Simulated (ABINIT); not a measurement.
**GaAs (F-43m): G0W0 in ABINIT against the k mesh**

How does the gap of GaAs (F-43m) converge in the k mesh?

Main program and level: ABINIT 10.8.3; PBE and many-body steps on it, plane waves.

## Step 1: The starting structure

Symmetry: F-43m, No. 216, cubic system. The conventional cell has a = 5.654 Å, b = 5.654 Å, c = 5.654 Å, α = 90.00°, β = 90.00°, γ = 90.00°. Nearest to Ga lie 4 As at 2.45 Å. As has 4 Ga at 2.45 Å nearest. Farther neighbours are not listed.

The cell and positions come from the Crystallography Open Database and are kept as given unless a step says otherwise.

## Step 2: Empty states on the mesh, 4×4×4 mesh, 312 bands

This step: ABINIT 10.8.3; DFT, PBE, plane waves, norm-conserving pseudopotentials.

The sums over transitions need many empty states on a uniform mesh; this step solves for them.

Input file run.abi:

```
acell 3*1.0 Angstrom
rprim 
  0.000000000000 2.826850000000 2.826850000000
  2.826850000000 0.000000000000 2.826850000000
  2.826850000000 2.826850000000 -0.000000000000
ntypat 2
znucl 31 33
natom 2
typat 1 2
xred 
  0.000000000000 0.000000000000 0.000000000000
  0.250000000000 0.250000000000 0.250000000000
pp_dirpath "pseudos"
pseudos "Ga.upf, As.upf"
ecut 38
ngkpt 4 4 4
nshiftk 1
shiftk 0 0 0
kptopt 1
chksymbreak 0
irdden 1
istwfk *1
nband 312
prtvol 0
optdriver 6
gwr_task "HDIAGO"
paral_kgb 0
occopt 1
indata_prefix "in"
outdata_prefix "out"
tmpdata_prefix "tmp"
```

Launch:

```bash
OMP_NUM_THREADS=1 mpirun -n 8 abinit run.abi > log
```

Output:

```text
.Version 10.8.3 of ABINIT. v10.8.2 released Aug 2026.

 Symmetries : space group F-4 3 m (#216); Bravais cF (face-center cubic)
[... echo of the input left out ...]
== DATASET  1 ==================================================================
-   mpi_nproc: 8, omp_nthreads: 1 (-1 if OMP is not activated)

--- !DatasetInfo
iteration_state: {dtset: 1, }
dimensions: {natom: 2, nkpt: 8, mband: 312, nsppol: 1, nspinor: 1, nspden: 1, mpw: 3479, }
cutoff_energies: {ecut:  38.0, pawecutdg:  -1.0, }
[...]
Direct band gap semiconductor
 Fundamental gap:     0.514 (eV)
   VBM:     4.024 (eV) at k: [ 0.0000E+00,  0.0000E+00,  0.0000E+00]
   CBM:     4.538 (eV) at k: [ 0.0000E+00,  0.0000E+00,  0.0000E+00]
 Direct gap:         0.514 (eV) at k: [ 0.0000E+00,  0.0000E+00,  0.0000E+00]

== END DATASET(S) ==============================================================
================================================================================

 -outvars: echo values of variables after computation  --------
           etotal      0.0000000000E+00
            nband         312
             nkpt           8
          spgroup         216
 [... the other variables as echoed above ...]

 Calculation completed.
```

Run time: 37 s. Hardware: 8 MPI ranks of Intel Xeon Platinum 8259CL at 2.50GHz (Skylake/Cascade Lake), shared host; peak memory 5.6 GiB.

This step gave:

```yaml
gap: 0.5137 eV
k_of_the_valence_top: 0, 0, 0
k_of_the_conduction_bottom: 0, 0, 0
least_direct_gap: 0.5137 eV
k_points_computed: 8
lowest_point_of_the_top_converged_band_above_the_valence_top: 187.3011 eV
```

On this mesh the gap is 0.514 eV.

The density comes from a self-consistent run that is not shown.

## Step 3: Empty states on the mesh, 2×2×2 mesh, 95 bands

run.abi, as its differences from that of step 2:

```diff
@@ -15,3 +15,3 @@
 ecut 38
-ngkpt 4 4 4
+ngkpt 2 2 2
 nshiftk 1
@@ -22,3 +22,3 @@
 istwfk *1
-nband 312
+nband 95
 prtvol 0
```

Output:

```text
[banner, memory and clock lines left out]
.Version 10.8.3 of ABINIT. v10.8.2 released Aug 2026.

 Symmetries : space group F-4 3 m (#216); Bravais cF (face-center cubic)
[... echo of the input left out ...]
== DATASET  1 ==================================================================
-   mpi_nproc: 8, omp_nthreads: 1 (-1 if OMP is not activated)

--- !DatasetInfo
iteration_state: {dtset: 1, }
dimensions: {natom: 2, nkpt: 3, mband: 95, nsppol: 1, nspinor: 1, nspden: 1, mpw: 3479, }
cutoff_energies: {ecut:  38.0, pawecutdg:  -1.0, }
[...]
Integrated=    2.8000E+01

 === KS gaps after direct diagonalization ===
 Direct band gap semiconductor
 Fundamental gap:     0.514 (eV)
   VBM:     4.024 (eV) at k: [ 0.0000E+00,  0.0000E+00,  0.0000E+00]
   CBM:     4.538 (eV) at k: [ 0.0000E+00,  0.0000E+00,  0.0000E+00]
 Direct gap:         0.514 (eV) at k: [ 0.0000E+00,  0.0000E+00,  0.0000E+00]

== END DATASET(S) ==============================================================

 -outvars: echo values of variables after computation  --------
           etotal      0.0000000000E+00
            nband          95
             nkpt           3
          spgroup         216
 [... the other variables as echoed above ...]

 Calculation completed.
```

Run time: 19 s. Hardware: 8 MPI ranks; peak memory 4 GiB; 2.5 min of CPU time.

Numbers from this step:

```
gap                                                           : 0.5137 eV
k of the valence top                                          : 0, 0, 0
k of the conduction bottom                                    : 0, 0, 0
least direct gap                                              : 0.5137 eV
k points computed                                             : 3
lowest point of the top converged band, above the valence top : 70.8907 eV
```

On this mesh the gap is 0.514 eV.

## Step 4: Empty states on the mesh, 6×6×6 mesh, 95 bands

run.abi, as its differences from that of step 3:

```diff
@@ -15,3 +15,3 @@
 ecut 38
-ngkpt 2 2 2
+ngkpt 6 6 6
 nshiftk 1
```

Output:

```text
[banner, memory and clock lines left out]
.Version 10.8.3 of ABINIT. v10.8.2 released Aug 2026.

 Symmetries : space group F-4 3 m (#216); Bravais cF (face-center cubic)
[... echo of the input left out ...]
== DATASET  1 ==================================================================
-   mpi_nproc: 8, omp_nthreads: 1 (-1 if OMP is not activated)

--- !DatasetInfo
iteration_state: {dtset: 1, }
dimensions: {natom: 2, nkpt: 16, mband: 95, nsppol: 1, nspinor: 1, nspden: 1, mpw: 3479, }
cutoff_energies: {ecut:  38.0, pawecutdg:  -1.0, }
[...]
Integrated=    2.8000E+01

 === KS gaps after direct diagonalization ===
 Direct band gap semiconductor
 Fundamental gap:     0.514 (eV)
   VBM:     4.024 (eV) at k: [ 0.0000E+00,  0.0000E+00,  0.0000E+00]
   CBM:     4.538 (eV) at k: [ 0.0000E+00,  0.0000E+00,  0.0000E+00]
 Direct gap:         0.514 (eV) at k: [ 0.0000E+00,  0.0000E+00,  0.0000E+00]

== END DATASET(S) ==============================================================

 -outvars: echo values of variables after computation  --------
           etotal      0.0000000000E+00
            nband          95
             nkpt          16
          spgroup         216
 [... the other variables as echoed above ...]

 Calculation completed.
```

Run time: 67 s. Hardware: 8 MPI ranks; peak memory 5.5 GiB.

Numbers from this step:

```yaml
gap: 0.5137 eV
k_of_the_valence_top: 0, 0, 0
k_of_the_conduction_bottom: 0, 0, 0
least_direct_gap: 0.5137 eV
k_points_computed: 16
lowest_point_of_the_top_converged_band_above_the_valence_top: 70.5352 eV
```

On this mesh the gap is 0.514 eV.

## Step 5: Empty states on the mesh, 8×8×8 mesh, 95 bands

run.abi, as its differences from that of step 4:

```diff
@@ -15,3 +15,3 @@
 ecut 38
-ngkpt 6 6 6
+ngkpt 8 8 8
 nshiftk 1
```

Output:

```text
[banner, memory and clock lines left out]
.Version 10.8.3 of ABINIT. v10.8.2 released Aug 2026.

 Symmetries : space group F-4 3 m (#216); Bravais cF (face-center cubic)
[... echo of the input left out ...]
== DATASET  1 ==================================================================
-   mpi_nproc: 8, omp_nthreads: 1 (-1 if OMP is not activated)

--- !DatasetInfo
iteration_state: {dtset: 1, }
dimensions: {natom: 2, nkpt: 29, mband: 95, nsppol: 1, nspinor: 1, nspden: 1, mpw: 3479, }
cutoff_energies: {ecut:  38.0, pawecutdg:  -1.0, }
[...]
Integrated=    2.8000E+01

 === KS gaps after direct diagonalization ===
 Direct band gap semiconductor
 Fundamental gap:     0.514 (eV)
   VBM:     4.024 (eV) at k: [ 0.0000E+00,  0.0000E+00,  0.0000E+00]
   CBM:     4.538 (eV) at k: [ 0.0000E+00,  0.0000E+00,  0.0000E+00]
 Direct gap:         0.514 (eV) at k: [ 0.0000E+00,  0.0000E+00,  0.0000E+00]

== END DATASET(S) ==============================================================

 -outvars: echo values of variables after computation  --------
           etotal      0.0000000000E+00
            nband          95
             nkpt          29
          spgroup         216
 [... the other variables as echoed above ...]

 Calculation completed.
```

Wall time 2.1 min (8 MPI ranks); peak memory 5.5 GiB; 17 min of CPU time.

Numbers from this step:

```
gap                                                           : 0.5137 eV
k of the valence top                                          : 0, 0, 0
k of the conduction bottom                                    : 0, 0, 0
least direct gap                                              : 0.5137 eV
k points computed                                             : 29
lowest point of the top converged band, above the valence top : 70.7831 eV
```

On this mesh the gap is 0.514 eV.

## Step 6: Screening, 2×2×2 mesh, 87 bands, screening to 163.3 eV

The RPA dielectric matrix is built and inverted for each q.

This step: RPA screening on PBE, plane waves, norm-conserving pseudopotentials.

run.abi, as its differences from that of step 5:

```diff
@@ -15,3 +15,3 @@
 ecut 38
-ngkpt 8 8 8
+ngkpt 2 2 2
 nshiftk 1
@@ -20,10 +20,11 @@
 chksymbreak 0
-irdden 1
 istwfk *1
-nband 95
-prtvol 0
-optdriver 6
-gwr_task "HDIAGO"
-paral_kgb 0
 occopt 1
+irdwfk 1
+optdriver 3
+nband 87
+ecuteps 6
+inclvkb 2
+awtr 1
+symchi 1
 indata_prefix "in"
```

Output:

```text
.Version 10.8.3 of ABINIT. v10.8.2 released Aug 2026.

 Symmetries : space group F-4 3 m (#216); Bravais cF (face-center cubic)
[... echo of the input left out ...]
== DATASET  1 ==================================================================
-   mpi_nproc: 8, omp_nthreads: 1 (-1 if OMP is not activated)

--- !DatasetInfo
iteration_state: {dtset: 1, }
dimensions: {natom: 2, nkpt: 3, mband: 87, nsppol: 1, nspinor: 1, nspden: 1, mpw: 3479, }
cutoff_energies: {ecut:  38.0, pawecutdg:  -1.0, }
electrons: {nelect:   2.80000000E+01, charge:   0.00000000E+00, occopt:   1.00000000E+00, tsmear:   1.00000000E-02, }

 SCREENING: Calculation of the susceptibility and dielectric matrices

 Based on a program developped by R.W. Godby, V. Olevano, G. Onida, and L. Reining.
 Incorporated in ABINIT by V. Olevano, G.-M. Rignanese, and M. Torrent.
.Using double precision arithmetic ; gwpc =  8

[... cell and pseudopotentials left out ...]
--------------------------------------------------------------------------------

 ==== K-mesh for the wavefunctions ====
 Number of points in the irreducible wedge :     3
[... list of points left out ...]
 Together with 24 symmetry operations and time-reversal symmetry
 yields     8 points in the full Brillouin Zone.

 ==== Q-mesh for the screening function ====
 Number of points in the irreducible wedge :     3
[... list of points left out ...]
 Together with 24 symmetry operations and time-reversal symmetry
 yields     8 points in the full Brillouin Zone.

 setmesh: FFT mesh size selected  =    30x   30x   30
          total number of points  =        27000

 vcoul_init : cutoff-mode = AUXILIARY_FUNCTION
 q-points for optical limit:   1
     1)      0.000010    0.000020    0.000030

- screening: taking advantage of time-reversal symmetry
- Maximum band index for partially occupied states nbvw = 14
- Remaining bands to be divided among processors   nbcw = 73
- Number of bands treated by each node ~9

 Number of electrons calculated from density =   28.0000; Expected =   28.0000
 average of density, n =  0.091838
 r_s =    1.3750
 omega_plasma =   29.2326 [eV]

 calculating chi0 at frequencies [eV] :
  1    0.000000E+00    0.000000E+00
  2    0.000000E+00    2.923258E+01

--------------------------------------------------------------------------------
  q-point number  1        q = ( 0.000000, 0.000000, 0.000000) [r.l.u.]
--------------------------------------------------------------------------------
[... chi0 elements left out ...]
 For q-point:  0.000010 0.000020 0.000030
  dielectric constant =   7.38021E+02
  dielectric constant without local fields =   1.03763E+03

  Average fulfillment of the sum rule on Im[epsilon] for q-point    1 :     49.04  [%]
[... wings left out ...]
  q-point number  2        q = ( 0.500000, 0.000000, 0.000000) [r.l.u.]
--------------------------------------------------------------------------------
[... chi0 elements left out ...]
  Average fulfillment of the sum rule on Im[epsilon] for q-point    2 :     56.41  [%]

 [... 1 further q-points ...]
```

Run time: 5 s. Hardware: 8 MPI ranks; peak memory 0.41 GiB.

Numbers from this step:

```
ε∞ with local fields, on this mesh, along the program's q direction : 738.0
the same without local fields                                       : 1038
plasma frequency                                                    : 29.23 eV
plane waves in the screening matrix                                 : 181
```

Local fields lower ε∞ by 29 %. The value itself is an artefact of the mesh, where one narrow direct gap carries too much weight.

## Step 7: 2×2×2

This step: G0W0 on PBE, plane waves, norm-conserving pseudopotentials.

run.abi, as its differences from that of step 6:

```diff
@@ -23,8 +23,15 @@
 irdwfk 1
-optdriver 3
+optdriver 4
 nband 87
+gwcalctyp 0
+ecutsigx 38
+symsigma 1
+nkptgw 1
+kptgw 
+  0.0000000000 0.0000000000 0.0000000000
+bdgw 
+  12 18
 ecuteps 6
-inclvkb 2
-awtr 1
-symchi 1
+irdscr 1
+ppmodel 1
 indata_prefix "in"
```

Output:

```text
.Version 10.8.3 of ABINIT. v10.8.2 released Aug 2026.

 Symmetries : space group F-4 3 m (#216); Bravais cF (face-center cubic)
[... echo of the input left out ...]
== DATASET  1 ==================================================================
-   mpi_nproc: 8, omp_nthreads: 1 (-1 if OMP is not activated)

--- !DatasetInfo
iteration_state: {dtset: 1, }
dimensions: {natom: 2, nkpt: 3, mband: 87, nsppol: 1, nspinor: 1, nspden: 1, mpw: 3479, }
cutoff_energies: {ecut:  38.0, pawecutdg:  -1.0, }
electrons: {nelect:   2.80000000E+01, charge:   0.00000000E+00, occopt:   1.00000000E+00, tsmear:   1.00000000E-02, }

 SIGMA: Calculation of the GW corrections

 Based on a program developped by R.W. Godby, V. Olevano, G. Onida, and L. Reining.
 Incorporated in ABINIT by V. Olevano, G.-M. Rignanese, and M. Torrent.
.Using double precision arithmetic ; gwpc =  8

[... cell and pseudopotentials left out ...]
--------------------------------------------------------------------------------

 ==== K-mesh for the wavefunctions ====
 Number of points in the irreducible wedge :     3
[... list of points left out ...]
 Together with 24 symmetry operations and time-reversal symmetry
 yields     8 points in the full Brillouin Zone.

 ==== Q-mesh for screening function ====
 Number of points in the irreducible wedge :     3
[... list of points left out ...]
 Together with 24 symmetry operations and time-reversal symmetry
 yields     8 points in the full Brillouin Zone.

 vcoul_init : cutoff-mode = AUXILIARY_FUNCTION
 q-points for optical limit:   1
     1)      0.000010    0.000020    0.000030
 setmesh: FFT mesh size selected  =    45x   45x   45
          total number of points  =        91125

 Number of electrons calculated from density =   28.0000; Expected =   28.0000
 average of density, n =  0.091838
 r_s =    1.3750
 omega_plasma =   29.2326 [eV]

 === KS Band Gaps ===
  >>>> For spin  1
   Minimum direct gap =   0.5137 [eV], located at k-point      :   0.0000  0.0000  0.0000
   Fundamental gap    =   0.5137 [eV], Top of valence bands at :   0.0000  0.0000  0.0000
                                       Bottom of conduction at :   0.0000  0.0000  0.0000
 SIGMA fundamental parameters:
 PLASMON POLE MODEL  1
 number of plane-waves for SigmaX                 3479
 number of plane-waves for SigmaC and W            181
 number of plane-waves for wavefunctions          3479
 number of bands                                    87
 number of independent spin polarizations            1
 number of spinorial components                      1
 number of k-points in IBZ                           3
 number of q-points in IBZ                           3
 number of symmetry operations                      24
 number of k-points in BZ                            8
 number of q-points in BZ                            8
 number of frequencies for dSigma/dE                 9
 frequency step for dSigma/dE [eV]                0.25
 number of omega for Sigma on real axis              0
 max omega for Sigma on real axis  [eV]           0.00
 zcut for avoiding poles [eV]                     0.10

 EPSILON^-1 parameters (SCR file):
 dimension of the eps^-1 matrix on file            181
 dimension of the eps^-1 matrix used               181
 number of plane-waves for wavefunctions          3479
 number of bands                                    87
 number of q-points in IBZ                           3
 number of frequencies                               2
 number of real frequencies                          1
 number of imag frequencies                          1

 matrix elements of self-energy operator (all in [eV])

 Perturbative Calculation

--- !SelfEnergy_ee
iteration_state: {dtset: 1, }
kpoint     : [   0.000,    0.000,    0.000, ]
spin       : 1
KS_gap     :    0.514
QP_gap     :    1.244
Delta_QP_KS:    0.731
data: !SigmaeeData |
     Band     E0 <VxcDFT>   SigX SigC(E0)      Z dSigC/dE  Sig(E)    E-E0       E
       12   4.024 -13.480 -16.257   2.196   0.824  -0.213 -13.959  -0.480   3.544
       13   4.024 -13.480 -16.257   2.196   0.824  -0.213 -13.959  -0.480   3.544
       14   4.024 -13.480 -16.257   2.196   0.824  -0.213 -13.959  -0.480   3.544
       15   4.538 -13.819  -9.109  -4.405   0.823  -0.216 -13.568   0.251   4.789
       16   7.763 -10.747  -6.252  -4.201   0.764  -0.309 -10.523   0.225   7.987
       17   7.763 -10.747  -6.252  -4.201   0.764  -0.309 -10.523   0.225   7.987
       18   7.763 -10.747  -6.252  -4.201   0.764  -0.309 -10.523   0.225   7.987

== END DATASET(S) ==============================================================
================================================================================

 -outvars: echo values of variables after computation  --------
           etotal      0.0000000000E+00
            nband          87
             nkpt           3
          spgroup         216
 [... the other variables as echoed above ...]

 Calculation completed.
```

Run time: 4 s. Hardware: 8 MPI ranks; peak memory 0.8 GiB.

This step gave:

```
G0W0 gap on the points computed              : 1.245 eV
starting gap on the mesh                     : 0.5137 eV
k of the valence top                         : 0, 0, 0
k of the conduction bottom                   : 0, 0, 0
Z at the valence top                         : 0.824
Z at the conduction bottom                   : 0.823
least direct G0W0 gap on the computed points : 1.245 eV
```

[end of part 1 of 2]

[Paths, hosts, dates, memory and timing lines, banners, echoed tables and standing remarks are left out of the program output.]

[Logs are printed without paths, hosts, clocks, repeated set-up lines and the standing remarks that a program may print on its own settings, such as how far it seeks lower states.]

[Runs of the session that timed out or met a known fault of the program may be left out.]

[Hosts, paths, dates, database ids (printed as entryN), source tags and the programs' standing remarks are cut or masked in the printed files.]

[G0W0 gaps are taken among the corrected bands and points alone; a level outside them can change the order at an edge.]

[Where the unnamed code stands beside ABINIT at settings called matched, ABINIT's density can come from a denser mesh and the files from another edition; pairs whose starting gaps differed by over 0.03 eV were left out, so agreement reads better than it is.]
